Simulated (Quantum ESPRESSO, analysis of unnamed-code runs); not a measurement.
## Migration in Be2C (Fm-3m): V_Be hop (2.2 Å), charge −2 (Quantum ESPRESSO)

Wanted: path and barrier of a jump of Be in Be2C (Fm-3m) at charge −2. The case: V_Be hop (2.2 Å), in a cell of 81 host atoms with 1 Be taken out.

Program: Quantum ESPRESSO 7.5. Level of theory: Quantum ESPRESSO plane-wave DFT, PBEsol, GBRV 1.5 PBEsol potentials; nudged elastic band between two relaxed defect structures at fixed charge in a uniform background. Results are calculated unless marked as measured.

Report form: the programs' logs are mostly left out.

## Step 1: The structure

The cell holds 80 atoms: 53 Be and 27 C. Its edges and angles: a = 9.144 Å, b = 9.144 Å, c = 9.144 Å, α = 60.0°, β = 60.0°, γ = 60.0°. It derives from Be2C (space group Fm-3m). Nearest the centre at fractional (0.333, 0.333, 0.500): Be4 at 1.07 Å, C44 at 1.52 Å, C41 at 1.54 Å, Be32 at 2.38 Å, Be14 at 2.39 Å, Be17 at 2.40 Å, Be13 at 2.40 Å, Be10 at 2.41 Å. The cell carries charge −2.

The cell's shortest repeat is 9.1 Å.

## Step 2: Relaxation of the start point, charge −2

A barrier is counted from a minimum, so both ends are relaxed first. Small random displacements break the symmetry of the ideal sites, so that the defect can distort if it gains by it. The charge of −2 is set by the electron count, and a uniform background keeps the cell neutral.

pw.in

```
&CONTROL
  calculation = 'relax'
  prefix = 'pwscf'
  outdir = './tmp'
  pseudo_dir = './pseudo'
  tprnfor = .true.
  disk_io = 'low'
  nstep = 70
  forc_conv_thr = 0.00078
  etot_conv_thr = 0.0001
/
&SYSTEM
  ibrav = 0
  nat = 80
  ntyp = 2
  ecutwfc = 40
  ecutrho = 324
  nbnd = 165
  occupations = 'fixed'
  tot_charge = -2
  nosym = .true.
/
&ELECTRONS
  conv_thr = 8d-08
  electron_maxstep = 100
  mixing_beta = 0.5
/
&IONS
  ion_dynamics = 'bfgs'
/
ATOMIC_SPECIES
Be     9.0122 be_pbesol_v1.4.uspp.F.UPF
C     12.0110 c_pbesol_v1.2.uspp.F.UPF
CELL_PARAMETERS angstrom
   0.0000000000    6.4654437965    6.4654437965
   6.4654437965    0.0000000000    6.4654437965
   6.4654437965    6.4654437965    0.0000000000
ATOMIC_POSITIONS crystal
Be     0.2501337636    0.2467290638    0.2532850138
Be     0.0824178185    0.0809815261    0.0827507782
C      0.0012791174   -0.0028773348    0.0030726239
Be     0.2539245251    0.2479847010    0.5820292993
Be     0.0806956989    0.0858260929    0.4146959902
C     -0.0036642452    0.0023212522    0.3330526299
Be     0.2490307907    0.2480668448    0.9156037115
Be     0.0819928988    0.0856292703    0.7468759773
[... 68 atom lines left out ...]
C      0.6671956621    0.6668093207    0.3297568030
Be     0.9203764683    0.9146615307    0.9147433651
Be     0.7477539114    0.7538225865    0.7497731489
C      0.6644716658    0.6642306439    0.6688168551
K_POINTS gamma
```

Launch:

```
$ OMP_NUM_THREADS=1 mpirun -n 8 pw.x -in pw.in > pw.out
```

Run time: 2.4 min. Hardware: 8 MPI ranks of Arm Neoverse N1, shared host; peak memory 1.2 GiB; 19 min of CPU time.

Step by step:

| step | energy less that of the first step (eV) |
| --- | --- |
| 0 | 0.0000 |
| 1 | -1.3956 |
| 2 | -2.0215 |
| 3 | -2.1369 |
| 4 | -2.2229 |
| 5 | -2.2560 |
| 6 | -2.2653 |
| 7 | -2.2727 |
| 8 | -2.2738 |
| 9 | -2.2743 |

The atoms that moved most (Å):

| atom | dx | dy | dz | length |
| --- | --- | --- | --- | --- |
| Be37 | 0.001 | 0.007 | -0.196 | 0.196 |
| Be31 | -0.005 | -0.194 | 0.013 | 0.194 |
| Be28 | 0.180 | -0.025 | 0.007 | 0.182 |
| Be13 | -0.170 | -0.023 | 0.016 | 0.173 |
| Be10 | 0.024 | 0.170 | -0.008 | 0.172 |
| Be4 | 0.015 | -0.017 | 0.155 | 0.157 |
| C50 | 0.059 | -0.089 | 0.057 | 0.121 |
| C44 | 0.037 | 0.078 | -0.078 | 0.117 |

Neighbours of Be4 at the end:

| atom | distance (Å) |
| --- | --- |
| C44 | 1.819 |
| C41 | 1.819 |
| C36 | 1.971 |
| C18 | 1.971 |
| Be35 | 2.151 |
| Be32 | 2.151 |
| Be14 | 2.151 |
| Be17 | 2.152 |

Numbers from this step:

| Property | Result |
| --- | --- |
| highest filled level | 10.18 eV |
| lowest empty level | 12.41 eV |
| r.m.s. move of the farther half of the atoms | 0.01697 Å |
| largest move from the ideal geometry of this structure, a common shift of the far atoms taken out | 0.1766 Å |

The relaxation gained 2.274 eV and ended with a largest force component of 0.015 eV/Å.

## Step 3: Relaxation of the end point, charge −2

The end point is relaxed in the same cell and settings, so that the two energies compare. Atoms more than 3.2 Å from the middle of the hop start where the first relaxation left them, the nearer ones on or close to their ideal places, with small random displacements.

pw.in

```
&CONTROL
  calculation = 'relax'
  prefix = 'pwscf'
  outdir = './tmp'
  pseudo_dir = './pseudo'
  tprnfor = .true.
  disk_io = 'low'
  nstep = 70
  forc_conv_thr = 0.00078
  etot_conv_thr = 0.0001
/
&SYSTEM
  ibrav = 0
  nat = 80
  ntyp = 2
  ecutwfc = 40
  ecutrho = 324
  nbnd = 165
  occupations = 'fixed'
  tot_charge = -2
  nosym = .true.
/
&ELECTRONS
  conv_thr = 8d-08
  electron_maxstep = 100
  mixing_beta = 0.5
/
&IONS
  ion_dynamics = 'bfgs'
/
ATOMIC_SPECIES
Be     9.0122 be_pbesol_v1.4.uspp.F.UPF
C     12.0110 c_pbesol_v1.2.uspp.F.UPF
CELL_PARAMETERS angstrom
   0.0000000000    6.4654437965    6.4654437965
   6.4654437965    0.0000000000    6.4654437965
   6.4654437965    6.4654437965    0.0000000000
ATOMIC_POSITIONS crystal
Be     0.2508130053    0.2489753067    0.2499079531
Be     0.0841066015    0.0844168271    0.0825507494
[... 1 atom line left out ...]
Be     0.4163017215    0.4168186374    0.4157219203
[... 5 atom lines left out ...]
Be     0.2488497871    0.5843570389    0.2499818062
[... 2 atom lines left out ...]
Be     0.2492006699    0.5842786609    0.5826087973
Be     0.0826668702    0.4157935244    0.4174521055
[... 2 atom lines left out ...]
Be     0.0826749538    0.4158760339    0.7503477766
[... 10 atom lines left out ...]
Be     0.5836286179    0.2494125067    0.2511251850
[... 2 atom lines left out ...]
Be     0.5826345479    0.2492232149    0.5837456330
Be     0.4154490288    0.0835424839    0.4167482268
[... 2 atom lines left out ...]
Be     0.4156321744    0.0839203688    0.7508860495
[... 5 atom lines left out ...]
C      0.3340812746    0.3330373436    0.3340137448
[... 2 atom lines left out ...]
C      0.3322641785    0.3329775975    0.6676108827
[... 5 atom lines left out ...]
C      0.3342636690    0.6654494220    0.3335207466
[... 29 atom lines left out ...]
C      0.6678226482    0.6655574884    0.6666226602
K_POINTS gamma
```

It took 2.9 min on 8 MPI ranks; peak memory 1.1 GiB.

Relaxation path:

| step | energy less that of the first step (eV) |
| --- | --- |
| 0 | 0.0000 |
| 1 | -1.2303 |
| 2 | -1.7345 |
| 3 | -1.8271 |
| 4 | -1.8980 |
| 5 | -1.9177 |
| 6 | -1.9252 |
| 7 | -1.9307 |
| 8 | -1.9319 |
| 9 | -1.9324 |
| 10 | -1.9326 |
| 11 | -1.9328 |
| 12 | -1.9329 |

The atoms that moved most (Å):

| atom | dx | dy | dz | length |
| --- | --- | --- | --- | --- |
| Be4 | 0.004 | 0.008 | -0.169 | 0.169 |
| Be35 | -0.010 | -0.165 | 0.001 | 0.166 |
| Be14 | -0.001 | 0.165 | 0.008 | 0.165 |
| Be17 | -0.164 | 0.002 | 0.008 | 0.164 |
| Be32 | 0.163 | 0.007 | 0.005 | 0.163 |
| Be37 | -0.007 | 0.006 | 0.123 | 0.124 |
| Be8 | -0.008 | -0.006 | 0.118 | 0.118 |
| C41 | -0.064 | -0.070 | 0.055 | 0.110 |

Neighbours of Be4 at the end:

| atom | distance (Å) |
| --- | --- |
| C44 | 1.819 |
| C41 | 1.820 |
| C50 | 1.971 |
| C68 | 1.971 |
| Be13 | 2.152 |
| Be31 | 2.152 |
| Be10 | 2.152 |
| Be28 | 2.152 |

Read from the output:

```yaml
highest_filled_level: 10.18 eV
lowest_empty_level: 12.41 eV
r_m_s_move_of_the_farther_half_of_the_atoms: 0.01673 Å
largest_move_from_the_ideal_geometry_of_this_structure_a_common_shift_of_the_far_atoms_taken_out: 0.1773 Å
```

The relaxation gained 1.933 eV and ended with a largest force component of 0.013 eV/Å. The end lies within 1 meV of the start.

## Step 4: Nudged elastic band, charge −2

3 movable images are laid between the ends by interpolation. Each image feels the true force across the path and a spring force along it. The highest image is set to climb to the top of the path.

This step: Quantum ESPRESSO plane-wave DFT, PBEsol, GBRV 1.5 PBEsol potentials; nudged elastic band between two relaxed defect structures at fixed charge in a uniform background.

neb.in

```
BEGIN
BEGIN_PATH_INPUT
&PATH
  restart_mode = 'from_scratch'
  string_method = 'neb'
  nstep_path = 45
  ds = 1.5
  opt_scheme = 'broyden'
  num_of_images = 5
  k_max = 0.3
  k_min = 0.2
  CI_scheme = 'auto'
  path_thr = 0.05
/
END_PATH_INPUT
BEGIN_ENGINE_INPUT
&CONTROL
  prefix = 'pwscf'
  outdir = './tmp'
  pseudo_dir = './pseudo'
  disk_io = 'low'
/
&SYSTEM
  ibrav = 0
  nat = 80
  ntyp = 2
  ecutwfc = 40
  ecutrho = 324
  nbnd = 165
  occupations = 'fixed'
  tot_charge = -2
  nosym = .true.
/
&ELECTRONS
  conv_thr = 8d-08
  electron_maxstep = 100
  mixing_beta = 0.5
/
ATOMIC_SPECIES
Be     9.0122 be_pbesol_v1.4.uspp.F.UPF
C     12.0110 c_pbesol_v1.2.uspp.F.UPF
CELL_PARAMETERS angstrom
   0.0000000000    6.4654437965    6.4654437965
   6.4654437965    0.0000000000    6.4654437965
   6.4654437965    6.4654437965    0.0000000000
BEGIN_POSITIONS
FIRST_IMAGE
ATOMIC_POSITIONS crystal
Be     0.2499215176    0.2494279690    0.2493263183
Be     0.0836951070    0.0827478018    0.0831750935
C      0.0005885563   -0.0003227121   -0.0000725833
Be     0.2634296902    0.2624577198    0.5699141748
Be     0.0836238154    0.0830543858    0.4157221351
C      0.0004775956   -0.0002905423    0.3327119480
Be     0.2499598453    0.2491448923    0.9170452121
Be     0.0871532720    0.0861309176    0.7461063533
C      0.0005561488   -0.0003017513    0.6654528477
Be     0.2632546675    0.5698548204    0.2626704101
Be     0.0836250867    0.4157207639    0.0831706569
C      0.0005886664    0.3324059428   -0.0000147294
Be     0.2633368016    0.5699049552    0.5702670768
Be     0.0870545427    0.4142216910    0.4145108378
C      0.0005861499    0.3325069151    0.3326326906
Be     0.2513351588    0.5820567990    0.9161151640
Be     0.0871514574    0.4142172136    0.7500128301
C     -0.0000379737    0.3337725794    0.6659758593
Be     0.2500202912    0.9167002422    0.2494428067
Be     0.0869618505    0.7460588672    0.0864876736
C      0.0004634798    0.6654054933   -0.0000523015
Be     0.2514292398    0.9160455870    0.5818641857
Be     0.0870311346    0.7496834873    0.4146151253
C     -0.0001694730    0.6657255220    0.3341858033
Be     0.2515140468    0.9158344382    0.9160209704
Be     0.0868732492    0.7461932503    0.7462601710
C     -0.0002505961    0.6657090521    0.6661327155
Be     0.5706078268    0.2626275191    0.2623350251
Be     0.4163746619    0.0830021314    0.0830972834
C      0.3332632850   -0.0003327529   -0.0000654744
Be     0.5708239522    0.2623682387    0.5699984066
Be     0.4149938903    0.0863910409    0.4142042245
C      0.3332472583   -0.0001321127    0.3325127536
Be     0.5828496164    0.2505962197    0.9160701993
Be     0.4151008925    0.0861387290    0.7499926441
C      0.3348113182   -0.0009867839    0.6657430196
Be     0.5707316929    0.5699211842    0.2624506360
Be     0.4149017153    0.4144430963    0.0862242785
C      0.3332021291    0.3325350487   -0.0000700007
Be     0.5832059163    0.5821994075    0.5824608094
C      0.3289791469    0.3283225477    0.3282559862
Be     0.5830042563    0.5824406537    0.9175938345
Be     0.4150458174    0.4140928843    0.7501315394
C      0.3290732929    0.3281374315    0.6801760178
Be     0.5828270213    0.9160786487    0.2506732833
Be     0.4149853726    0.7498187488    0.0864559628
C      0.3346345856    0.6658990074   -0.0009240641
Be     0.5831704861    0.9175727677    0.5823584190
Be     0.4151353584    0.7499250724    0.4142937460
C      0.3290159852    0.6799105579    0.3284491747
Be     0.5827685917    0.9158621445    0.9161405288
Be     0.4181743623    0.7490906100    0.7489404799
C      0.3346708457    0.6658173359    0.6658855876
Be     0.9175829215    0.2491970907    0.2492820233
Be     0.7469159621    0.0862629335    0.0862709580
C      0.6661162234   -0.0002022587   -0.0001812922
Be     0.9168236979    0.2505694858    0.5821510551
Be     0.7505206832    0.0863116310    0.4142656300
C      0.6666278157   -0.0009475413    0.3339085113
Be     0.9169083690    0.2506027694    0.9160300893
Be     0.7469500654    0.0861435331    0.7461953998
C      0.6666182628   -0.0010608485    0.6659414547
Be     0.9167956698    0.5819795523    0.2509027796
Be     0.7506233080    0.4143445627    0.0861883214
C      0.6665824556    0.3339961841   -0.0009434913
Be     0.9183672950    0.5822521520    0.5825604407
Be     0.7507302003    0.4142316134    0.4142494445
C      0.6807575702    0.3282443414    0.3282595018
Be     0.9166990609    0.5819773843    0.9162263333
Be     0.7498917817    0.4173755036    0.7491707920
C      0.6666944820    0.3337866224    0.6659444633
Be     0.9167313935    0.9158311614    0.2509231459
Be     0.7469511080    0.7461626511    0.0863439652
C      0.6665732235    0.6657833576   -0.0007914996
Be     0.9166700463    0.9158401738    0.5821715487
Be     0.7497705156    0.7490041795    0.4176075701
C      0.6666754038    0.6658290701    0.3340276307
Be     0.9170257991    0.9161791247    0.9162726430
Be     0.7497822148    0.7489657392    0.7492560823
C      0.6669269520    0.6660571582    0.6662613263
INTERMEDIATE_IMAGE
ATOMIC_POSITIONS crystal
Be     0.2504071445    0.2498450611    0.2493403924
Be     0.0837281413    0.0828148225    0.0828075888
[... 78 atom lines left out ...]
INTERMEDIATE_IMAGE
ATOMIC_POSITIONS crystal
Be     0.2508927713    0.2502621532    0.2493544665
Be     0.0837611757    0.0828818433    0.0824400841
[... 78 atom lines left out ...]
INTERMEDIATE_IMAGE
ATOMIC_POSITIONS crystal
Be     0.2513783982    0.2506792453    0.2493685406
Be     0.0837942100    0.0829488641    0.0820725794
[... 78 atom lines left out ...]
LAST_IMAGE
ATOMIC_POSITIONS crystal
Be     0.2518640250    0.2510963375    0.2493826148
Be     0.0838272444    0.0830158848    0.0817050747
[... 1 atom line left out ...]
Be     0.4035456127    0.4027733380    0.4296533724
[... 5 atom lines left out ...]
Be     0.2518566565    0.5791103896    0.2494393181
[... 2 atom lines left out ...]
Be     0.2518601419    0.5791063980    0.5852048476
Be     0.0961379053    0.4029809131    0.4293917355
[... 2 atom lines left out ...]
Be     0.0961026175    0.4030311996    0.7371112366
C     -0.0139794141    0.3371900639    0.6712039041
[... 9 atom lines left out ...]
Be     0.5799073055    0.2510555309    0.2494539406
[... 2 atom lines left out ...]
Be     0.5798917375    0.2510622685    0.5852005296
Be     0.4037883916    0.0953245092    0.4293772209
[... 2 atom lines left out ...]
Be     0.4037556933    0.0953413870    0.7370925098
[... 5 atom lines left out ...]
C      0.3378987093    0.3370996633    0.3192979646
[... 2 atom lines left out ...]
C      0.3378981174    0.3371072974    0.6713058402
[... 35 atom lines left out ...]
C      0.6664174807    0.6656094076    0.6667841670
END_POSITIONS
K_POINTS gamma
END_ENGINE_INPUT
END
```

Launch:

```
$ OMP_NUM_THREADS=1 mpirun -n 8 neb.x -ni 2 -inp neb.in > neb.out
```

The job ended after 7.8 min (8 MPI ranks; peak memory 1.9 GiB; 62 min of CPU time).

Images along the path:

| image | path (Å) | energy (eV) | Be4: x, y, z (Å) |
| --- | --- | --- | --- |
| 0 | 0.000 | 0.0000 | 5.382, 5.388, 3.400 |
| 1 | 0.531 | 0.4250 | 5.382, 5.387, 3.890 |
| 2 | 0.969 | 0.6922 | 5.382, 5.387, 4.307 |
| 3 | 1.407 | 0.4256 | 5.382, 5.387, 4.723 |
| 4 | 1.938 | -0.0004 | 5.382, 5.387, 5.213 |

This step gave:

```
barrier forward  : 0.6922 eV
barrier backward : 0.6926 eV
end less start   : -3.96e-4 eV
hop length       : 1.813 Å
```

The band met its tolerance of 0.05 eV/Å after 7 iterations, with image 2 on top (the start counts as 0). Be4, which moves farthest between the ends, has 4 C at 1.82 to 1.97 Å nearest at the start and 2 C at 1.64 Å at the top.

## Step 5: What came out

- barrier forward: 0.69 eV
- barrier backward: 0.69 eV
- end less start: 0.00 eV
- hop length: 1.81 Å
- band iterations, as the log counts them: 7

**Reading.** The top of the band lies 0.69 eV above the start and 0.69 eV above the end, which are alike in energy and neighbours. With an assumed prefactor of 1e13 per second it gives one hop a second along this one path at about 270 K; whether such hops link up through the crystal wasn't checked. At the top Be4 stands 1.64 Å from its nearest C, 0.17 Å closer than at the start. The order of the top as a saddle was not checked for all atoms, so a bent path could be lower. No image-charge correction is applied; it largely cancels along a path if the charge stays localised alike. Limits: sampling at the zone centre alone can move energies of charged and open-shell states by tenths of an eV or more in cells of this size.

[Logs are printed without paths, hosts, clocks, repeated set-up lines and the standing remarks that a program may print on its own settings, such as how far it seeks lower states.]

[Hosts, paths, dates, database ids (printed as entryN), source tags and the programs' standing remarks are cut or masked in the printed files.]
